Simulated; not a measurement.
# Yb (Fm-3m, 1 atom in the cell): phonons and vibrational spectra, part 2 of 2

Aim: the vibrations of Yb (Fm-3m, 1 atom in the cell), their spectra, and whether the structure is stable.

DFT PBEsol, scalar-relativistic, plane waves, PAW.

So far. Step 4 (Relaxing to small forces for the phonons): The forces vanish by symmetry and the pressure is 0.000 GPa, within the tolerances set. The cell now holds 31.98 Å³/atom. The relaxed cell has a = 5.039 Å (conventional setting).

### 5. Response at finite wavevector

Stability and thermal properties need the whole zone. Linear response on a 4×4×4 q mesh gives force constants as far as a supercell of that size would.

Contents of input.yaml:

```yaml
crystal:
  lattice:
    - [0.0, 2.5192807239, 2.5192807239]
    - [2.5192807239, 0.0, 2.5192807239]
    - [2.5192807239, 2.5192807239, 0.0]
  atoms:
    - { symbol: Yb, position: [0.0, 0.0, 0.0] }
kpoints:
  mp_grid: { grid: [16, 16, 16] }
hamiltonian:
  xc: pbesol
scf:
  occupations: { method: methfessel_paxton, width: 0.2 }
output:
  eigenvalues: true
phonons:
  method: dfpt
  qmesh: [4, 4, 4]
  temperatures: { t_max: 1000, t_step: 50 }
  qpath:
    path:
      - [[0.0, 0.0, 0.0], [0.5, 0.0, 0.5], [0.625, 0.25, 0.625]]
      - [[0.375, 0.375, 0.75], [0.0, 0.0, 0.0], [0.5, 0.5, 0.5], [0.5, 0.25, 0.75], [0.5, 0.0, 0.5]]
    npoints: 10
```

Run with:

```bash
$ dft run input.yaml --threads 8 --pin off --max-ram 14336MiB --backend cpu --events-out ev --progress --plain --runs-dir out
```

Numbers of over 12 decimals in the logs are rounded to 6 here.

Output:

```text
[...]
Crystal: 1 atoms, lattice volume = 31.979 Å³
Basis set: ecut = 420 eV, 609 PW (Γ), exchange–correlation on 48×48×48 points (8 copies of the dense FFT grid, shifted against one another)
Bands: 16, of which v1, the nominal top of the filled ones, is band 12 counted from 1 (11 counted from 0)
Symmetry: 48 space group operations
k-points: 145 of 4096
[...]
SCF iter   1: F=—  HF=-13676.465000 eV  |F-HF|=—  |Δ(HF+E_count)|=         —  Δρ=2.83e-2  dr2=1.94e-1  ethr=3.10e-3  ⟨swp⟩=5.1  Hψ=11305  notcnv=0
[...]
SCF iter  12: F=-13676.460815 eV  HF=-13676.460815 eV  |F-HF|=0.00e0  |Δ(HF+E_count)|=  3.64e-12  S|Δr|=    0.00e0  Δρ=2.36e-8  dr2=1.64e-13  ethr=1.00e-12  ⟨swp⟩=6.7  Hψ=12026  notcnv=0
the search or the solves at the SCF's close seem to have found levels that the self-consistency loop had missed (the run counts 1). By its estimate they hold under 1e-12 electrons; where the run keeps them, the occupations were computed again with them
SCF 1 converged in 12 iterations: F = -13676.460815 eV  dr2 = 1.64e-13
[...]
NSCF: frozen V_eff on 145 k-points
[...]
DFPT response loops at q = (0, 0, 0) (fractional): preconditioner auto → Kerker (q_TF=auto, 2.601 Å⁻¹) (partly filled bands, converged f_vac=0.000); β = 1.00, the filter's whole step (`scf.mixing.beta` (0.50) is not read by the response loops under this deck's `scf.mixing.preconditioner`; to damp them name `kerker` or `kerker_dos`, under which they read `scf.mixing.beta`, and type it under 1.00, their step now; both keys bind the ground state too); Broyden in place of MSR1
[...]
SCF converged after 12 iterations
[...]
Free energy (F): -13676.460815 eV
[...]
Internal energy: -13676.569541 eV  (E = F + TS)
E sigma→0 (E₀):  -13676.487996 eV
Entropy (-TS):   0.108726 eV (108.726 meV/atom)
Fermi energy:    11.946299 eV
[...]
--- Band table (eV; the first three rows and the last of 145) ---
  k-point 0: bands = [... 8 lower, 11.6928, 11.8337, 11.8337, 11.8337, 15.0045, 15.0045, 15.0045, 17.4158]
  k-point 1: bands = [... 8 lower, 11.6955, 11.8267, 11.8267, 11.8339, 14.8692, 15.0599, 15.0599, 17.3464]
  k-point 2: bands = [... 8 lower, 11.7033, 11.8085, 11.8085, 11.8344, 14.5223, 15.1956, 15.1956, 17.2005]
  k-point 144: bands = [... 8 lower, 11.7259, 11.7259, 11.7873, 12.0351, 12.9268, 12.9268, 15.2445, 19.7583]
--- Phonons (Γ-DFPT): 1 representative perturbation + reference (Σ response iterations 3) ---
  ASR residual: 3.171e-6 → 0.000e0 eV/Å²; symmetrization residual: 1.199e-11 eV/Å²
  ASR residual per site (eV/Å²): 3.17e-6
  Γ frequencies (cm⁻¹): 0.00 0.00 0.00
--- Phonons (arbitrary-q DFPT): 8 irreducible q on the 4×4×4 mesh ---
  q = [0.0000, 0.0000, 0.0000] (star 1, of the zone-centre solve; hermiticity 4.72e-7, symmetrization 3.55e-6): 0.00 0.00 0.00
  q = [0.0000, 0.0000, 0.2500] (star 8, 1 solved perturbation on 2176 of 4096 k-point pairs; hermiticity 8.57e-7, symmetrization 4.29e-7): 30.40 30.40 65.25
[...]
q = [0.0000, 0.2500, 0.2500] (star 6, 2 solved perturbations in 1808 linear systems a pass and spin channel, the states on 1160 of 4096 k-point pairs; hermiticity 3.92e-7, symmetrization 1.96e-7): 50.55 50.55 61.01
[...]
sum rule: each row above includes the acoustic sum rule's correction from the zone centre's row sums; it moved no ω² by more than (0.07 cm⁻¹)²
  mesh force constants: q→R imaginary residual 0.00e0; ASR residual 3.171e-6 → 0.000e0 eV/Å²; symmetrization residual 1.332e-15 eV/Å²
  interpolated dispersion: 62 rows × 3 modes
  density of states and harmonic sums: on the 24×24×24 q-mesh, interpolated from the force constants of a 4×4×4 supercell (no non-analytic term)
  largest difference from the sums on the solved wave vectors: F 1.58e-2 eV, S 1.98e-5 and C_V 4.02e-6 eV/K
  zero-point energy: 0.012021 eV/cell   skipped modes (ω ≤ 0): 3   left out of the sums: 7.23e-5 of the cell's modes: C_V's classical limit lies that fraction below 3 k_B per atom; for a crystal, a wire or a layer, F and S can be off by more, and a phonons.interpolated_qmesh denser along its periods is the remedy for the sampling
```

It took 1.8 min on 8 threads of Intel Xeon Platinum 8488C (Sapphire Rapids), shared host; peak memory 5 GiB; 12 min of CPU time.

Reading the cycles: dr2 is the Hartree energy of the density residual (eV), the measure of convergence; HF is the Harris–Foulkes estimate of the energy, which meets the free energy F at convergence.

Numbers from this step:

| Quantity | Value |
| --- | --- |
| sum-rule residual before enforcement | 3.17e-6 eV/Å² |
| lowest frequency on the path | 0 cm⁻¹ |
| highest frequency on the path or at a solved wavevector | 98.24 cm⁻¹ |
| mean frequency | 64.6 cm⁻¹ |
| Debye temperature (second moment) | 125 K |
| logarithmic mean frequency | 61.2 cm⁻¹ |
| lowest mode on the q mesh (acoustic modes at Γ apart) | 30.4 cm⁻¹ |
| zero-point energy per atom | 12.02 meV |
| heat capacity at 300 K | 24.73 J/(mol atoms K) |
| vibrational entropy at 300 K | 55.62 J/(mol atoms K) |

Frequencies (cm⁻¹) solved at each irreducible wavevector; negative means imaginary. Frequencies by wavevector, by row:

| q in reciprocal lattice units | star | mode 1 | mode 2 | mode 3 |
| --- | --- | --- | --- | --- |
| 0 0 0 | 1 | 0 | 0 | 0 |
| 0 0 0.25 | 8 | 30.4 | 30.4 | 65.2 |
| 0 0 -0.5 | 4 | 46.5 | 46.5 | 91.9 |
| 0 0.25 0.25 | 6 | 50.5 | 50.5 | 61 |
| 0 0.25 -0.5 | 24 | 60.4 | 66.2 | 90 |
| 0 0.25 -0.25 | 12 | 42.5 | 69.4 | 79.4 |
| 0 -0.5 -0.5 | 3 | 73.8 | 73.8 | 98.2 |
| 0.25 -0.5 -0.25 | 6 | 65.2 | 86.1 | 86.1 |

Interpolated from a 4×4×4 q mesh. Phonon branches along the path, in cm⁻¹:

| point | branch 1 | branch 2 | branch 3 |
| --- | --- | --- | --- |
| Γ | 0 | 0 | 0 |
| halfway | 50 | 50 | 61 |
| X | 74 | 74 | 98 |
| halfway | 72 | 76 | 96 |
| U | 65 | 79 | 91 |
| jump to K | 65 | 79 | 91 |
| halfway | 29 | 55 | 69 |
| Γ | 0 | 0 | 0 |
| halfway | 30 | 30 | 65 |
| L | 46 | 46 | 92 |
| halfway | 55 | 67 | 90 |
| W | 65 | 86 | 86 |
| halfway | 70 | 78 | 95 |
| X | 74 | 74 | 98 |

The phonon branches as a text plot (rows in cm⁻¹):

```
     96 |           *****                                     ***
     92 |         **     **                     *******     **
     88 |                                      *       *****
     84 |        *         **                 *          * *
     80 |                ******                         *   **
     76 |            ****      *             *                ***
     72 |       * *** **     **                        *      ***
     68 |               **      *                     *    ***
     63 |        *        *    *            *            **
     59 |      **          *     *                   * **
     55 |                       *          *        * *
     51 |      *            *                      ***
     47 |    **                   **            ****
     43 |    **              **  *        *    *
     39 |                      *              *
     35 |   *                     **         *
     31 |   *                   *   *    *  *
     27 |                                  *
     23 |  *                     *  *
     18 |                            *    *
     14 |                         **    **
     10 | *                         **
      6 |                            *  *
      2 |*                            **
         Γ           X  U|K            Γ         L        W     X
```

The phonon density of states has structure finer than the step of the table below, so its rows give means over 5 cm⁻¹, whole bins alone (the curve runs from 0.5 to 98.5 cm⁻¹). Peaks (cm⁻¹: height): 64.5: 0.0588, 90.5: 0.0995.

Tetrahedra on a 24×24×24 mesh, mean over bins of 1 cm-1. Interpolated from a 4×4×4 q mesh. Table of phonon density of states by wavenumber; means over each step:

wavenumber (cm⁻¹), phonon density of states (1/cm⁻¹/cell) and a bar:
```
        5     0.0004 
       10     0.0017 #
       15     0.0035 #
       20     0.0059 ##
       25     0.0089 ###
       30     0.0126 #####
       35     0.0175 #######
       40     0.0245 ##########
       45     0.0376 ###############
       50     0.0500 ####################
       55     0.0529 #####################
       60     0.0559 ######################
       65     0.0556 ######################
       70     0.0474 ###################
       75     0.0465 ##################
       80     0.0431 #################
       85     0.0473 ###################
       90     0.0755 ##############################
       95     0.0128 #####
```

Second derivatives of the energy by pair, one row for each kind of neighbour of each atom listed. Each entry sums the pair over the periodic images of the supercell that the q mesh stands for, and in a polar crystal it holds the long-range dipole part too. Force constants by pair, by row:

| atom | neighbour | distance (Å) | third of the trace (eV/Å²) | along the pair's line (eV/Å²) |
| --- | --- | --- | --- | --- |
| Yb1 | itself | 0 | 2.886 | – |
| Yb1 | Yb | 3.563 | -0.2687 | -0.7385 |
| Yb1 | Yb | 5.039 | 0.0486 | 0.1418 |
| Yb1 | Yb | 6.171 | -2.00e-4 | -0.0079 |
| Yb1 | Yb | 7.126 | 0.0172 | 0.0533 |

Harmonic thermodynamic functions per atom, from the density of states. Interpolated from a 4×4×4 q mesh. Thermodynamic functions, by row:

| T (K) | F_vib (meV/atom) | S (J/mol-atom/K) | C_V (J/mol-atom/K) |
| --- | --- | --- | --- |
| 0 | 12.02 | 0 | 0 |
| 50 | 9.26 | 14.32 | 18.66 |
| 100 | -2.29 | 29.06 | 23.1 |
| 200 | -41.9 | 45.64 | 24.46 |
| 300 | -94.72 | 55.62 | 24.73 |
| 400 | -156.2 | 62.75 | 24.82 |
| 500 | -224.2 | 68.29 | 24.86 |
| 600 | -297.4 | 72.83 | 24.89 |
| 700 | -375 | 76.67 | 24.9 |
| 800 | -456.2 | 79.99 | 24.91 |
| 900 | -540.6 | 82.93 | 24.92 |
| 1000 | -628 | 85.55 | 24.92 |

Harmonic mean-square displacement, third of the trace. Interpolated from a 4×4×4 q mesh. Mean square displacements, by row:

| T (K) | Yb1 U_eq (Å²) |
| --- | --- |
| 0 | 0.00172 |
| 100 | 0.00576 |
| 300 | 0.01666 |
| 600 | 0.03321 |

Symmetry leaves 8 wavevectors to solve. The lowest mode among them, the acoustic zeros apart, lies at q = (0, 0, 0.25) and is real, 30.4 cm⁻¹.

### 6. Results

| Item | Value |
| --- | --- |
| space group after relaxation (within 0.01 Å) | Fm-3m |
| volume per atom | 32.0 Å³ |
| electronic character | no gap on this mesh |
| lowest mode on the q mesh (acoustic modes at Γ apart) | 30.4 cm⁻¹ |
| highest frequency on the path or at a solved wavevector | 98.2 cm⁻¹ |
| zero-point energy per atom | 12.0 meV |
| heat capacity at 300 K | 24.7 J/(mol atoms K) |
| vibrational entropy at 300 K | 55.6 J/(mol atoms K) |
| Debye temperature (second moment) | 125 K |
| imaginary modes on the 4×4×4 q mesh | none |

**Reading.** The structure is a minimum as far as tested: no mode is imaginary at the 8 irreducible wavevectors of the 4×4×4 mesh, and the softest away from the acoustic zeros lies at 30 cm⁻¹. With no gap, or one that is small against the smearing, the frequencies hang on the k mesh and the smearing, most of all near Kohn anomalies. The phonon runs are without spin polarisation, although Yb often carries a moment. The 4f shell is treated without a U, so valence and screening may be off. Spin-orbit coupling is left out, which can matter for the heavy elements here. A phonon run warned that its eigensolver left some bands unconverged in a pass. These are harmonic frequencies at zero temperature: anharmonic shifts, linewidths and thermal expansion are left out.

[Logs are printed without paths, hosts, clocks, repeated set-up lines and the standing remarks that a program may print on its own settings, such as how far it seeks lower states.]

[Hosts, paths, dates, database ids (printed as entryN), source tags and the programs' standing remarks are cut or masked in the printed files.]
